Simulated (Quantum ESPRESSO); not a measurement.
## Strain and the band edges of AgBr

Wanted: volume and shear deformation potentials of AgBr, with elastic constants from the same runs. The cell was relaxed beforehand at this level; its volume lies 8.0 % under that of the starting entry.

Calculated with Quantum ESPRESSO 7.5; DFT LDA, scalar-relativistic, plane waves, PseudoDojo norm-conserving pseudopotentials.

The database entry behind the starting cell differs from later determinations by our own check (about 0.6 % short of the room-temperature cell), so it need not match the best structure at ambient conditions.

## (1) Set-up

The structure is cubic, space group Fm-3m (No. 225). The conventional cell has a = 5.583 Å, b = 5.583 Å, c = 5.583 Å, α = 90.00°, β = 90.00°, γ = 90.00°. Nearest to Ag lie 6 Br at 2.79 Å. Br has 6 Ag at 2.79 Å nearest. Farther neighbours and most contacts between anions are not listed.

## (2) Ground state

The self-consistent density of the unstrained cell, on which its band runs build.

The input, scf.in:

```
&CONTROL
  calculation = 'scf'
  prefix      = 'x'
  outdir      = './tmp'
  pseudo_dir  = './pseudo'
  tprnfor     = .true.
  tstress     = .true.
/
&SYSTEM
  ibrav       = 0
  nat         = 2
  ntyp        = 2
  ecutwfc     = 86.0
  occupations = 'fixed'
  nbnd        = 15
/
&ELECTRONS
  conv_thr         = 1.0d-12
  mixing_beta      = 0.7
  electron_maxstep = 100
/
ATOMIC_SPECIES
 Ag    107.8682  Ag.upf
 Br     79.9040  Br.upf
CELL_PARAMETERS angstrom
     0.000000000    2.791655800    2.791655800
     2.791655800    0.000000000    2.791655800
     2.791655800    2.791655800    0.000000000
ATOMIC_POSITIONS crystal
 Ag     0.000000000   0.000000000   0.000000000
 Br     0.500000000   0.500000000   0.500000000
K_POINTS automatic
 10 10 10 0 0 0
```

Command:

```
OMP_NUM_THREADS=1 mpirun -n 4 pw.x -nk 4 -in scf.in > scf.out
```

Output:

```text
Program PWSCF v.7.5

     This program is part of the open-source Quantum ESPRESSO suite
     for quantum simulation of materials; please cite
         "P. Giannozzi et al., J. Phys.:Condens. Matter 21 395502 (2009);
         "P. Giannozzi et al., J. Phys.:Condens. Matter 29 465901 (2017);
         "P. Giannozzi et al., J. Chem. Phys. 152 154105 (2020);
     in publications or presentations arising from this work. More details at

     Message from routine setup:
[...]
Total force =     0.000000     Total SCF correction =     0.000000

     Computing stress (Cartesian axis) and pressure

          total   stress  (Ry/bohr**3)                   (kbar)     P=       -0.12
  -0.00000081  -0.00000000  -0.00000000           -0.12       -0.00       -0.00
  -0.00000000  -0.00000081  -0.00000000           -0.00       -0.12       -0.00
  -0.00000000  -0.00000000  -0.00000081           -0.00       -0.00       -0.12

     Writing all to output data dir ./tmp/x.save/ :
     XML data file, charge density, pseudopotentials, collected wavefunctions

   JOB DONE.
[key lines of the parts left out:]
!    total energy              =    -341.57392380 Ry
convergence has been achieved in  10 iterations
```

It took 15 s on 4 MPI ranks of Arm Neoverse V1, shared host; peak memory 0.08 GiB.

This step gave:

| Quantity | Value |
| --- | --- |
| free energy | -4647.3500 eV |
| energy per atom | -2323.6750 eV |
| volume per atom | 21.76 Å³ |
| pressure | -0.01200 GPa |
| gap on the ground-state mesh | 0.3803 eV |

At this level the gap is 0.38 eV on the k-mesh of the self-consistent run, which can miss the band edges.

## (3) Curvature at the band edges

Central differences along 13 directions give the curvature at each extremum. Two step lengths are used, which the caption names.

The input, bands.in:

```
&CONTROL
  verbosity = 'high'
  calculation = 'bands'
  prefix      = 'x'
  outdir      = './tmp'
  pseudo_dir  = './pseudo'
/
&SYSTEM
  nbnd = 21
  ibrav       = 0
  nat         = 2
  ntyp        = 2
  ecutwfc     = 86.0
  occupations = 'fixed'
/
&ELECTRONS
  diago_full_acc = .true.
  diago_thr_init = 1.0d-9
  conv_thr         = 1.0d-12
  mixing_beta      = 0.7
  electron_maxstep = 100
/
ATOMIC_SPECIES
 Ag    107.8682  Ag.upf
 Br     79.9040  Br.upf
CELL_PARAMETERS angstrom
     0.000000000    2.791655800    2.791655800
     2.791655800    0.000000000    2.791655800
     2.791655800    2.791655800    0.000000000
ATOMIC_POSITIONS crystal
 Ag     0.000000000   0.000000000   0.000000000
 Br     0.500000000   0.500000000   0.500000000
K_POINTS crystal
 159
   0.000000000  0.000000000  0.000000000 1
   0.000000000  0.003554447  0.003554447 1
   0.003554447  0.000000000  0.003554447 1
   0.003554447  0.003554447  0.000000000 1
   0.002513373  0.002513373  0.005026747 1
  -0.002513373  0.002513373  0.000000000 1
   0.002513373  0.005026747  0.002513373 1
  -0.002513373  0.000000000  0.002513373 1
      [... 151 more points cut here ...]
```

Command:

```
OMP_NUM_THREADS=1 mpirun -n 4 pw.x -nk 4 -in bands.in > bands.out
```

Output:

```text
[banner, memory and clock lines left out]
Program PWSCF v.7.5

     Atomic positions and unit cell read from directory:
     ./tmp/x.save/

     Message from routine setup:
     using ibrav=0 with symmetry is DISCOURAGED, use correct ibrav instead

     G-vector sticks info

     bravais-lattice index     =            0
     lattice parameter (alat)  =       7.4606  a.u.
     unit-cell volume          =     293.6380 (a.u.)^3
     number of atoms/cell      =            2
     number of atomic types    =            2
     number of electrons       =        26.00
[...]
19.2354  20.1328  21.2676  21.2778  21.2778

          k = 0.0000 0.0050-0.0000 (  3839 PWs)   bands (ev):

[...]
19.2354  20.1328  21.2676  21.2778  21.2778

          k =-0.0000 0.0000 0.0050 (  3839 PWs)   bands (ev):

[...]
19.2354  20.1328  21.2676  21.2778  21.2778

     [... levels at further points cut ...]
          k =-0.3245-0.3826 0.3245 (  3944 PWs)   bands (ev):

   -80.9280 -44.5246 -44.5222 -44.5222  -5.7421   3.3272   4.6015   4.6114
     6.5232   6.5313   6.9143   9.3176   9.3440  12.7502  15.4923  15.8867
    16.5636  21.5740  22.6866  22.7072  24.0788

     XML data file, pseudopotentials, collected wavefunctions
```

The job ended after 27 s (4 MPI ranks; peak memory 0.09 GiB; 1.8 min of CPU time).

Numbers from this step:

* gap: 0.3804 eV
* least direct gap at the extrema: 2.623 eV

Principal masses from central differences at 0.008 and 0.03 1/Å; none where several bands meet, where no mass tensor could be fitted or where the gap at the point is too small for a parabola; 0.04 and 0.08 1/Å away from Γ, extrapolated to zero step, since the plane-wave count jumps with k. Band extrema:

```tsv
band	point	k1	k2	k3	valleys in the zone	degeneracy	E - E_VBM (eV)	direct gap there (eV)	m1 (m_e)	m2 (m_e)	m3 (m_e)	DOS mass of one valley (m_e)	conductivity mass (m_e)	non-parabolicity (1/eV)
conduction	Γ	0	0	0	1	1	0.3804	2.623	0.174	0.174	0.174	0.174	0.174	-
conduction	X	0	-0.5	-0.5	3	1	1.158	3.731	0.288	0.288	0.456	0.336	0.328	-
valence	L	0	0	-0.5	4	2	0	3.26	-	-	-	-	-	-
```

The refined gap is 0.380 eV, within a few meV of the value on the ground-state mesh.

## (4) Ground state of the strained cell: uniform, +1 %

Uniform scaling of the cell gives the volume potentials and the stiffness against it.

The cell differs from the one that the last finished run ended in (a 3.948 → 3.987 Å, b 3.948 → 3.987 Å, c 3.948 → 3.987 Å).

Edit scf.in of step 2 so:

```diff
@@ -17,3 +17,3 @@
 &ELECTRONS
-  conv_thr         = 1.0d-12
+  conv_thr         = 1.0d-10
   mixing_beta      = 0.7
@@ -25,5 +25,5 @@
 CELL_PARAMETERS angstrom
-     0.000000000    2.791655800    2.791655800
-     2.791655800    0.000000000    2.791655800
-     2.791655800    2.791655800    0.000000000
+     0.000000000    2.819572358    2.819572358
+     2.819572358    0.000000000    2.819572358
+     2.819572358    2.819572358    0.000000000
 ATOMIC_POSITIONS crystal
@@ -32,2 +32,2 @@
 K_POINTS automatic
- 10 10 10 0 0 0
+ 8 8 8 0 0 0
```

Command:

```
OMP_NUM_THREADS=1 mpirun -n 4 pw.x -nk 4 -in scf.in > scf.out
```

Output:

```text
[banner, memory and clock lines left out]
Program PWSCF v.7.5

     Message from routine setup:
     using ibrav=0 with symmetry is DISCOURAGED, use correct ibrav instead

     G-vector sticks info

     bravais-lattice index     =            0
     lattice parameter (alat)  =       7.5352  a.u.
     unit-cell volume          =     302.5355 (a.u.)^3
     number of atoms/cell      =            2
     number of atomic types    =            2
     number of electrons       =        26.00
[...]
atom    2 type  2   force =     0.00000000    0.00000000   -0.00000000

     Total force =     0.000000     Total SCF correction =     0.000000

     Computing stress (Cartesian axis) and pressure

          total   stress  (Ry/bohr**3)                   (kbar)     P=      -17.59
  -0.00011957   0.00000000   0.00000000          -17.59        0.00        0.00
   0.00000000  -0.00011957   0.00000000            0.00      -17.59        0.00
   0.00000000   0.00000000  -0.00011957            0.00        0.00      -17.59

     XML data file, charge density, pseudopotentials, collected wavefunctions
[key lines of the parts left out:]
!    total energy              =    -341.57336440 Ry
convergence has been achieved in   9 iterations
```

Wall time 10 s (4 MPI ranks); peak memory 0.29 GiB; 41 s of CPU time.

The run ends at a pressure of -1.76 GPa.

## (5) Strained cell: uniform, +1 %

The levels at the band extrema in this cell.

The input, bands.in:

```
&CONTROL
  verbosity = 'high'
  calculation = 'bands'
  prefix      = 'x'
  outdir      = './tmp'
  pseudo_dir  = './pseudo'
/
&SYSTEM
  nbnd = 20
  ibrav       = 0
  nat         = 2
  ntyp        = 2
  ecutwfc     = 86.0
  occupations = 'fixed'
/
&ELECTRONS
  diago_full_acc = .true.
  diago_thr_init = 1.0d-9
  conv_thr         = 1.0d-10
  mixing_beta      = 0.7
  electron_maxstep = 100
/
ATOMIC_SPECIES
 Ag    107.8682  Ag.upf
 Br     79.9040  Br.upf
CELL_PARAMETERS angstrom
     0.000000000    2.819572358    2.819572358
     2.819572358    0.000000000    2.819572358
     2.819572358    2.819572358    0.000000000
ATOMIC_POSITIONS crystal
 Ag     0.000000000   0.000000000   0.000000000
 Br     0.500000000   0.500000000   0.500000000
K_POINTS crystal
 5
   0.000000000  0.000000000  0.000000000 1
   0.000000000  0.500000000  0.000000000 1
   0.500000000  0.000000000  0.000000000 1
   0.000000000  0.000000000  0.500000000 1
   0.500000000  0.500000000  0.500000000 1
```

Command:

```
OMP_NUM_THREADS=1 mpirun -n 4 pw.x -nk 4 -in bands.in > bands.out
```

Output:

```text
[banner, memory and clock lines left out]
Program PWSCF v.7.5

     Atomic positions and unit cell read from directory:
     ./tmp/x.save/

     Message from routine setup:
     using ibrav=0 with symmetry is DISCOURAGED, use correct ibrav instead

     G-vector sticks info

     bravais-lattice index     =            0
     lattice parameter (alat)  =       7.5352  a.u.
     unit-cell volume          =     302.5355 (a.u.)^3
     number of atoms/cell      =            2
     number of atomic types    =            2
     number of electrons       =        26.00
[...]
15.5462  21.0024  22.1041  22.1041

          k =-0.3536 0.3536 0.3536 (  4092 PWs)   bands (ev):

[...]
15.5462  21.0024  22.1041  22.1041

          k = 0.3536 0.3536-0.3536 (  4092 PWs)   bands (ev):

[...]
15.5462  21.0024  22.1041  22.1041

     [... levels at further points cut ...]
          k = 0.3536 0.3536 0.3536 (  4092 PWs)   bands (ev):

   -81.3528 -44.9477 -44.9457 -44.9457  -6.1211   3.0295   4.2692   4.2692
     6.1085   6.1085   6.4790   8.8478   8.8478  12.1964  15.3348  15.3348
    15.5462  21.0024  22.1041  22.1041

     XML data file, pseudopotentials, collected wavefunctions
```

The job ended after 2 s (4 MPI ranks; peak memory 0.29 GiB; 7.6 s of CPU time).

From the highest filled level of the list; bands 1 to 13 are filled. Levels at the listed points:

```tsv
k1	k2	k3	band 11 (eV)	band 12 (eV)	band 13 (eV)	band 14 (eV)	band 15 (eV)	band 16 (eV)
0	0	0	-2.129	-2.129	-2.129	0.3742	9.849	9.849
0	0.5	0	-2.369	0	0	3.349	6.487	6.487
0.5	0	0	-2.369	0	0	3.349	6.487	6.487
0	0	0.5	-2.369	0	0	3.349	6.487	6.487
0.5	0.5	0.5	-2.369	0	0	3.349	6.487	6.487
```

## (6) Ground state of the strained cell: uniform, -1 %

The opposite sign, so that central differences cancel the even orders.

The cell differs from the one that the last finished run ended in (a 3.987 → 3.909 Å, b 3.987 → 3.909 Å, c 3.987 → 3.909 Å).

Edit scf.in of step 4 so:

```diff
@@ -25,5 +25,5 @@
 CELL_PARAMETERS angstrom
-     0.000000000    2.819572358    2.819572358
-     2.819572358    0.000000000    2.819572358
-     2.819572358    2.819572358    0.000000000
+     0.000000000    2.763739242    2.763739242
+     2.763739242    0.000000000    2.763739242
+     2.763739242    2.763739242    0.000000000
 ATOMIC_POSITIONS crystal
```

Command:

```
OMP_NUM_THREADS=1 mpirun -n 4 pw.x -nk 4 -in scf.in > scf.out
```

Output:

```text
[banner, memory and clock lines left out]
Program PWSCF v.7.5

     Message from routine setup:
     using ibrav=0 with symmetry is DISCOURAGED, use correct ibrav instead

     G-vector sticks info

     bravais-lattice index     =            0
     lattice parameter (alat)  =       7.3860  a.u.
     unit-cell volume          =     284.9166 (a.u.)^3
     number of atoms/cell      =            2
     number of atomic types    =            2
     number of electrons       =        26.00
[...]
atom    2 type  2   force =     0.00000000    0.00000000    0.00000000

     Total force =     0.000000     Total SCF correction =     0.000000

     Computing stress (Cartesian axis) and pressure

          total   stress  (Ry/bohr**3)                   (kbar)     P=       20.64
   0.00014031   0.00000000   0.00000000           20.64        0.00        0.00
   0.00000000   0.00014031   0.00000000            0.00       20.64        0.00
   0.00000000   0.00000000   0.00014031            0.00        0.00       20.64

     XML data file, charge density, pseudopotentials, collected wavefunctions
[key lines of the parts left out:]
!    total energy              =    -341.57330984 Ry
convergence has been achieved in   9 iterations
```

Run time: 9.9 s. Hardware: 4 MPI ranks; peak memory 0.29 GiB; 39 s of CPU time.

The run ends at a pressure of 2.06 GPa.

## (7) Strained cell: uniform, -1 %

Edit bands.in of step 5 so:

```diff
@@ -26,5 +26,5 @@
 CELL_PARAMETERS angstrom
-     0.000000000    2.819572358    2.819572358
-     2.819572358    0.000000000    2.819572358
-     2.819572358    2.819572358    0.000000000
+     0.000000000    2.763739242    2.763739242
+     2.763739242    0.000000000    2.763739242
+     2.763739242    2.763739242    0.000000000
 ATOMIC_POSITIONS crystal
```

Command:

```
OMP_NUM_THREADS=1 mpirun -n 4 pw.x -nk 4 -in bands.in > bands.out
```

Output:

```text
[banner, memory and clock lines left out]
Program PWSCF v.7.5

     Atomic positions and unit cell read from directory:
     ./tmp/x.save/

     Message from routine setup:
     using ibrav=0 with symmetry is DISCOURAGED, use correct ibrav instead

     G-vector sticks info

     bravais-lattice index     =            0
     lattice parameter (alat)  =       7.3860  a.u.
     unit-cell volume          =     284.9166 (a.u.)^3
     number of atoms/cell      =            2
     number of atomic types    =            2
     number of electrons       =        26.00
[...]
17.0525  22.2568  23.2539  23.2539

          k =-0.3536 0.3536 0.3536 (  3828 PWs)   bands (ev):

[...]
17.0525  22.2568  23.2539  23.2539

          k = 0.3536 0.3536-0.3536 (  3828 PWs)   bands (ev):

[...]
17.0525  22.2568  23.2539  23.2539

     [... levels at further points cut ...]
          k = 0.3536 0.3536 0.3536 (  3828 PWs)   bands (ev):

   -80.4879 -44.0866 -44.0837 -44.0837  -5.3474   3.5911   4.9441   4.9441
     6.9654   6.9654   7.3735   9.9594   9.9594  13.1247  16.3154  16.3154
    17.0525  22.2568  23.2539  23.2539

     XML data file, pseudopotentials, collected wavefunctions
```

The job ended after 2 s (4 MPI ranks; peak memory 0.29 GiB; 7.8 s of CPU time).

From the highest filled level of the list; bands 1 to 13 are filled. Levels at the listed points:

```tsv
k1	k2	k3	band 11 (eV)	band 12 (eV)	band 13 (eV)	band 14 (eV)	band 15 (eV)	band 16 (eV)
0	0	0	-2.361	-2.361	-2.361	0.3916	9.838	9.838
0	0.5	0	-2.586	0	0	3.165	6.356	6.356
0.5	0	0	-2.586	0	0	3.165	6.356	6.356
0	0	0.5	-2.586	0	0	3.165	6.356	6.356
0.5	0.5	0.5	-2.586	0	0	3.165	6.356	6.356
```

## (8) Ground state of the strained cell: along z, +1 %

A stretch along z lowers the symmetry: it can split degenerate edges and shift valleys on the z axis against those on x and y.

The cell differs from the one that the last finished run ended in (a 3.909 → 3.968 Å, b 3.909 → 3.968 Å, c 3.909 → 3.948 Å, γ 60.0 → 59.7°).

Edit scf.in of step 6 so:

```diff
@@ -25,5 +25,5 @@
 CELL_PARAMETERS angstrom
-     0.000000000    2.763739242    2.763739242
-     2.763739242    0.000000000    2.763739242
-     2.763739242    2.763739242    0.000000000
+     0.000000000    2.791655800    2.819572358
+     2.791655800    0.000000000    2.819572358
+     2.791655800    2.791655800    0.000000000
 ATOMIC_POSITIONS crystal
```

Command:

```
OMP_NUM_THREADS=1 mpirun -n 4 pw.x -nk 4 -in scf.in > scf.out
```

Output:

```text
[banner, memory and clock lines left out]
Program PWSCF v.7.5

     Message from routine setup:
     using ibrav=0 with symmetry is DISCOURAGED, use correct ibrav instead

     G-vector sticks info

     bravais-lattice index     =            0
     lattice parameter (alat)  =       7.4980  a.u.
     unit-cell volume          =     296.5743 (a.u.)^3
     number of atoms/cell      =            2
     number of atomic types    =            2
     number of electrons       =        26.00
[...]
atom    2 type  2   force =     0.00000000    0.00000000    0.00000000

     Total force =     0.000000     Total SCF correction =     0.000000

     Computing stress (Cartesian axis) and pressure

          total   stress  (Ry/bohr**3)                   (kbar)     P=       -6.10
  -0.00003123  -0.00000000  -0.00000000           -4.59       -0.00       -0.00
  -0.00000000  -0.00003123   0.00000000           -0.00       -4.59        0.00
  -0.00000000   0.00000000  -0.00006199           -0.00        0.00       -9.12

     XML data file, charge density, pseudopotentials, collected wavefunctions
[key lines of the parts left out:]
!    total energy              =    -341.57381656 Ry
convergence has been achieved in   9 iterations
```

Run time: 18 s. Hardware: 4 MPI ranks; peak memory 0.29 GiB.

The run ends at a pressure of -0.61 GPa.

## (9) Strained cell: along z, +1 %

Edit bands.in of step 7 so:

```diff
@@ -26,5 +26,5 @@
 CELL_PARAMETERS angstrom
-     0.000000000    2.763739242    2.763739242
-     2.763739242    0.000000000    2.763739242
-     2.763739242    2.763739242    0.000000000
+     0.000000000    2.791655800    2.819572358
+     2.791655800    0.000000000    2.819572358
+     2.791655800    2.791655800    0.000000000
 ATOMIC_POSITIONS crystal
```

Command:

```
OMP_NUM_THREADS=1 mpirun -n 4 pw.x -nk 4 -in bands.in > bands.out
```

Output:

```text
[banner, memory and clock lines left out]
Program PWSCF v.7.5

     Atomic positions and unit cell read from directory:
     ./tmp/x.save/

     Message from routine setup:
     using ibrav=0 with symmetry is DISCOURAGED, use correct ibrav instead

     G-vector sticks info

     bravais-lattice index     =            0
     lattice parameter (alat)  =       7.4980  a.u.
     unit-cell volume          =     296.5743 (a.u.)^3
     number of atoms/cell      =            2
     number of atomic types    =            2
     number of electrons       =        26.00
[...]
16.0366  21.4110  22.4379  22.5178

          k =-0.3553 0.3553 0.3518 (  3996 PWs)   bands (ev):

[...]
16.0366  21.4110  22.4379  22.5178

          k = 0.3553 0.3553-0.3518 (  3996 PWs)   bands (ev):

[...]
16.0366  21.4110  22.4379  22.5178

     [... levels at further points cut ...]
          k = 0.3553 0.3553 0.3518 (  3996 PWs)   bands (ev):

   -81.0711 -44.6675 -44.6656 -44.6637  -5.8700   3.2105   4.4715   4.5056
     6.3865   6.3894   6.7707   9.1743   9.2430  12.4978  15.6037  15.7059
    16.0366  21.4110  22.4379  22.5178

     XML data file, pseudopotentials, collected wavefunctions
```

It took 2 s on 4 MPI ranks; peak memory 0.29 GiB.

From the highest filled level of the list; bands 1 to 13 are filled. Levels at the listed points:

```tsv
k1	k2	k3	band 11 (eV)	band 12 (eV)	band 13 (eV)	band 14 (eV)	band 15 (eV)	band 16 (eV)
0	0	0	-2.252	-2.252	-2.213	0.3441	9.794	9.822
0	0.5	0	-2.472	-0.0687	0	3.255	6.361	6.463
0.5	0	0	-2.472	-0.0687	0	3.255	6.361	6.463
0	0	0.5	-2.472	-0.0687	0	3.255	6.361	6.463
0.5	0.5	0.5	-2.472	-0.0687	0	3.255	6.361	6.463
```

[end of part 1 of 2]

[Launcher and loader lines and one remark on files are left out of these logs.]

[Logs are printed without paths, hosts, clocks, repeated set-up lines and the standing remarks that a program may print on its own settings, such as how far it seeks lower states.]

[Hosts, paths, dates, database ids (printed as entryN), source tags and the programs' standing remarks are cut or masked in the printed files.]
